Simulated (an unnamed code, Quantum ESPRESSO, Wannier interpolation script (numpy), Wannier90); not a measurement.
# Do two codes agree on the Hall response of FeCo?, part 2 of 2

Aim: run one cell of FeCo through two programs and see how far the Hall conductivities agree.

unnamed code, and Quantum ESPRESSO with Wannier90; PBE, plane waves, spinors with spin–orbit coupling; Wannier interpolation.

So far. Step 4 (Sums over the zone): On the meshes from coarse to fine the spin Hall component z:xy at 100 K reads -3, 10 and -1 (hbar/e) S/cm. The value is small, and the last step changes it by about 11. Step 5 (SCF on spinors, Quantum ESPRESSO): The run ends ferromagnetic, in the typed pattern.

### 8. Wannier90

Level of this step: PBE plane-wave DFT on spinors with spin-orbit coupling, PseudoDojo norm-conserving fully relativistic potentials; Wannier functions (Wannier90).

The subspace is chosen for smoothness across the zone with the frozen states kept; with no localisation steps the functions are the projections of the trial orbitals on that subspace.

Contents of w.win:

```
num_wann = 36
num_bands = 74
exclude_bands = 1-16
dis_win_max = 68.38
dis_froz_max = 21.41
dis_num_iter = 40
dis_conv_tol = 1e-7
dis_mix_ratio = 0.8
num_iter = 0
conv_tol = 1e-6
conv_window = 4
num_print_cycles = 50
guiding_centres = true
spinors = true
spn_formatted = true
write_u_matrices = true
begin projections
f=0.500000,0.500000,0.500000:s;p;d
f=0.000000,0.000000,0.000000:s;p;d
end projections
begin unit_cell_cart
ang
 2.85700000 0.00000000 0.00000000
 0.00000000 2.85700000 0.00000000
 0.00000000 0.00000000 2.85700000
end unit_cell_cart
begin atoms_frac
Fe 0.50000000 0.50000000 0.50000000
Co 0.00000000 0.00000000 0.00000000
end atoms_frac
mp_grid = 5 5 5
begin kpoints
 0.0000000000 0.0000000000 0.0000000000
 0.0000000000 0.0000000000 0.2000000000
 0.0000000000 0.0000000000 0.4000000000
 ... (the rest of the uniform mesh)
end kpoints
```

Command:

```console
$ OMP_NUM_THREADS=1 mpirun -n 2 wannier90.x w > wannier90.out
```

Output:

```text
[excerpt: banners, tables of k-points and intermediate centres left out]
                                    SYSTEM
                                    ------
                              Lattice Vectors (Ang)
                    a_1     2.857000   0.000000   0.000000
                    a_2     0.000000   2.857000   0.000000
                    a_3     0.000000   0.000000   2.857000
                   Unit Cell Volume:      23.32012  (Ang^3)
                        Reciprocal-Space Vectors (Ang^-1)
                    b_1     2.199225   0.000000   0.000000
[...]
 All done: wannier90 exiting
```

Hardware: 2 MPI ranks of Arm Neoverse V1, shared host.

Wannier90's subspace iteration was stopped at its cap, which is common practice; the check of the interpolation is the first test of the model.

Numbers from this step:

```yaml
gauge_invariant_spread: 19.67 Å²
diagonal_spread: 2.21e-6 Å²
off_diagonal_spread: 16.36 Å²
total_spread: 36.03 Å²
```

Interpolated by postw90 (geninterp) along a path through the zone, the model misses the run's bands near the Fermi energy by 7.9 meV r.m.s. (86 meV at most).

### 9. Interpolation on dense meshes

The same sums are made on Wannier90's model.

A script takes Wannier90's subspace and gauge as they are, with no iterations of its own, and reads the exact spin matrices. Pairs of states closer than 0.02 eV are damped in the spin and orbital sums (the key broadening serves the optics alone). Meshes are rounded to multiples of the Wannier mesh, and the results are averaged over the point group, which imposes its zeros and equalities. Vectors are given as (σ_yz, σ_zx, σ_xy). The axis is that of the majority spin, which the programs print as a positive magnetization (up less down electrons); the magnetic moment of electrons points against their spin, so papers that count along it give the other sign.

Contents of berry.in:

```
seed = w
model = wannier90
reduce_mesh = true
fermi_energy = 18.41456
temperature = 100
threads = 2
electrons = 17
moments = 0.000 0.000 2.872  -0.000 0.000 1.821
meshes = 20 20 20  40 40 40  65 65 65
outer_window = 9.12 68.38
frozen_window = 9.12 21.41
broadening = 0.1
plane = -0.5 -0.5 -0.0  1 0 0  0 1 0
plane_points = 61
node_window = 0.2
node_mesh = 14
```

Command:

```console
$ python berry.py berry.in
```

Output:

```text
Wannier interpolation of Berry-phase quantities

 bands 74, functions 36, k-points 125 (5 5 5), neighbours 6
 states in the outer window: 64 to 73; frozen: 20 to 24
 subspace: Omega_I = 19.6682 A^2 [...]; least singular value of the projections 2.53e-01; [...]; share on the trial orbitals 0.9805
 total spread 36.0282 A^2
   n      centre (A)                     spread (A^2)
   1    1.4285    1.4285    1.4285     1.6540
   2    1.4285    1.4285    1.4285     1.6930
   3    1.4285    1.4285    1.4285     1.5873
   4    1.4285    1.4285    1.4285     1.6297
   5    1.4285    1.4285    1.4285     1.5873
   6    1.4285    1.4285    1.4285     1.6297
[...]
sums are averaged over 16 operations of the point group (8 with time reversal)
 Fermi level of the model for 17 electrons at 100 K: 18.4211 eV (+7 meV from the typed one)
 model ready after 11 s

 anomalous Hall conductivity at the Fermi level (S/cm)
   mesh            T = 0: yz          zx          xy    |  T: yz          zx          xy       seconds   points summed
   20   20   20          0.0         0.0      -327.2  |         0.0         0.0      -309.3      11.6      8000
   40   40   40          0.0         0.0      -549.7  |         0.0         0.0      -392.9      13.6      9375
   65   65   65          0.0         0.0      -217.4  |         0.0         0.0      -245.7      35.0     24500
 mesh 20 20 20: spin Hall z:xy x:yz y:zx       1.0     628.1     805.6; orbital    1689.6    1628.1    1633.3; Nernst   0.000   0.000   0.276
 mesh 40 40 40: spin Hall z:xy x:yz y:zx       7.8     588.1     826.3; orbital    1764.0    1697.7    1625.5; Nernst   0.000   0.000  -0.340
 mesh 65 65 65: spin Hall z:xy x:yz y:zx       1.4     595.7     743.8; orbital    1648.0    1614.8    1572.9; Nernst   0.000   0.000   0.727
 largest part removed by the averaging on the shifted mesh 20 20 20 (noise of model and mesh): ahc 32, shc 170, ohc 51

 at the Fermi level, T = 100 K: states below 17.000, density of states 1.260 /eV a cell
 anomalous Nernst conductivity yz zx xy (A/(m K)):     0.000     0.000     0.727
 plasma energies xx yy zz (eV):    6.448    6.448    6.345
 spin moment of the model (muB):    0.000    0.000    4.615
 orbital moment about the atoms (muB):   0.0000   0.0000   0.1480
 spin Hall conductivity ((hbar/e) S/cm); rows current, columns field
   x         0.0        0.0        0.0
             0.0        0.0      595.7
             0.0     -743.8        0.0
   y         0.0        0.0     -595.7
             0.0        0.0        0.0
           743.8        0.0        0.0
   z         0.0        1.4        0.0
            -1.4        0.0        0.0
             0.0        0.0        0.0
 orbital (atom-centred) Hall conductivity ((hbar/e) S/cm); rows current, columns field
   x         0.0        0.0        0.0
             0.0        0.0     1614.8
             0.0    -1572.9        0.0
   y         0.0        0.0    -1614.8
             0.0        0.0        0.0
          1572.9        0.0        0.0
   z         0.0     1648.0        0.0
         -1648.0        0.0        0.0
             0.0        0.0        0.0
[...]
curvature map on 61 x 61 points: largest |Omega| x y z (A^2)        0.0        0.0        3.3

 touching points of neighbouring bands within 0.2 eV: 11 found (7 s; the search isn't exhaustive)
    k (fractional)              lower band  E-EF (eV)  Chern number
  -0.0113   0.3807   0.0000       19      -0.039 line or unresolved
   0.3807  -0.0113   0.0000       19      -0.039 line or unresolved
  -0.0163  -0.3606   0.0000       19       0.039 line or unresolved
  -0.3606  -0.0163   0.0000       19       0.039 line or unresolved
   0.0000   0.0000   0.4424       20      -0.185 line or unresolved
   0.4400  -0.0408   0.0000       19      -0.194 line or unresolved
  -0.0408   0.4400   0.0000       19      -0.194 line or unresolved
   0.4411   0.0937   0.0000       19      -0.121 line or unresolved
   0.0937   0.4411   0.0000       19      -0.121 line or unresolved
  -0.0142   0.3667   0.0000       19       0.015 line or unresolved
   0.3667  -0.0142   0.0000       19       0.015 line or unresolved

 done after 87 s
```

Run time: 87 s. Hardware: 2 threads; peak memory 0.59 GiB; 2.6 min of CPU time.

The model follows the run's bands within 1.5 eV of the Fermi energy to 7.9 meV r.m.s. and 86 meV at worst, inside the 50 and 400 meV that were set as limits.

On the meshes from coarse to fine the Hall conductivity along the spin axis at 100 K reads -309, -393 and -246 S/cm. The last step changes it by about 60 %, so the sum is not converged.

On the meshes from coarse to fine the spin Hall component z:xy at 100 K reads 1, 8 and 1 (hbar/e) S/cm. The value is small, and the last step changes it by about 6.

### 10. Side by side

Potentials: norm-conserving in the unnamed code, norm-conserving in Quantum ESPRESSO (the same PseudoDojo files). Cutoffs 1040 and 1115.7 eV, self-consistent meshes 7×7×7 and 7×7×7, smearing 0.05 and 0.05 eV.

```csv
quantity,unnamed code,Quantum ESPRESSO
Hall conductivity along the spin axis (S/cm),-237,-246
spin Hall conductivity ((hbar/e) S/cm),-1,1
"miss along the path near the Fermi energy, r.m.s. (eV)",0.005362,0.0079
```

The runs together. Anomalous Hall conductivity against shift of the Fermi energy, zero at the neutral filling:

```
shift of the Fermi energy (eV)  unnamed (S/cm)  Quantum ESPRESSO (S/cm)
                         -1.50            970                     1017
                         -1.40           -173                     -163
                         -1.30           -281                     -302
                         -1.20           -661                     -654
                         -1.10          -96.8                     -373
                         -1.00           -351                     -330
                         -0.90            335                      255
                         -0.80            165                      121
                         -0.65           -145                     -111
                         -0.55            -52                     -107
                         -0.45          -92.1                     -133
                         -0.35           -113                     -109
                         -0.25           -180                     -179
                         -0.15           -211                     -215
                         -0.05           -235                     -173
                          0.00           -237                     -246
                          0.05           -265                     -277
                          0.15           -269                     -304
                          0.25           -118                     28.3
                          0.35           -778                     -737
                          0.45           -869                     -914
                          0.55           -425                     -482
                          0.65           -321                    -30.9
                          0.80            676                      441
                          0.90            698                      697
                          1.00           -241                      143
                          1.10           -4.7                     14.9
                          1.20            272                      359
                          1.30          -12.4                       50
                          1.40            -76                    -78.7
                          1.50           -310                     -262
```

### 11. Results

```
Hall conductivity along the spin axis, unnamed          : -237 S/cm
Hall conductivity along the spin axis, Quantum ESPRESSO : -246 S/cm
spin Hall conductivity, unnamed                         : -1 (hbar/e) S/cm
spin Hall conductivity, Quantum ESPRESSO                : 1 (hbar/e) S/cm
```

In words: The Hall conductivities, -237 and -246, differ by 3.7 % of the larger, which lies inside the last mesh step of the sums (178), so no difference between the programs is shown. At the Fermi energy the spin Hall values are small in both programs, -1 and 1. In doubt for the unnamed code: the Hall value (not converged in the mesh) and the spin Hall value (its sign changes between the meshes; on the coarsest mesh the averaging over the point group removed a part that isn't small against it). A shift of the Fermi energy by ±0.1 eV moves the largest component of the unnamed-code model between -297 and -224 S/cm. In doubt for Quantum ESPRESSO: the Hall value (not converged in the mesh) and the spin Hall value (on the coarsest mesh the averaging over the point group removed a part that isn't small against it). Over the scan the two curves (xy) lie furthest apart at a shift of 1.05 eV (201 against 7304), which is 97 % of the larger curve's peak; it is a single point of the scan and may be an artefact of the mesh. Both models are summed by one script on like meshes, so this tests the states and the Wannier functions, not the sum. The spin operators differ too: projected for the unnamed code, exact for Quantum ESPRESSO. postw90, at 0 K, on coarse meshes and at the typed Fermi energy, gives a Hall vector of (0, 0, -300) S/cm on 15×15×15 and a spin Hall component z:xy of -2.7 on 15×15×15; sums at 0 K on such meshes scatter, so these are rough checks. The self-consistent runs give net moments of 4.55 and 4.55 μB a cell. In the results only the spin Hall component with the spin along the moments is given; where spin–orbit splittings are small, it also hangs on the damping of close pairs (0.02 eV here). Only the intrinsic part is computed; wherever there are carriers, scattering adds side-jump and skew parts of either sign. The typed magnetic state was kept; it was not shown to be the lowest, and a real sample may order otherwise.

[Logs and program files are shortened in this print: banners, set-up blocks, solver, clock and traceback lines can be left out without a mark of their own.]

[Logs are printed without paths, hosts, clocks, repeated set-up lines and the standing remarks that a program may print on its own settings, such as how far it seeks lower states.]

[Hosts, paths, dates, database ids (printed as entryN), source tags and the programs' standing remarks are cut or masked in the printed files.]

[Where a cell is said to come from a database of computed structures, the database is the Materials Project.]

[Lattice constants of own cells that a recipe calls measured were typed without a cited source.]

[This study's Quantum ESPRESSO runs used version 7.5.]
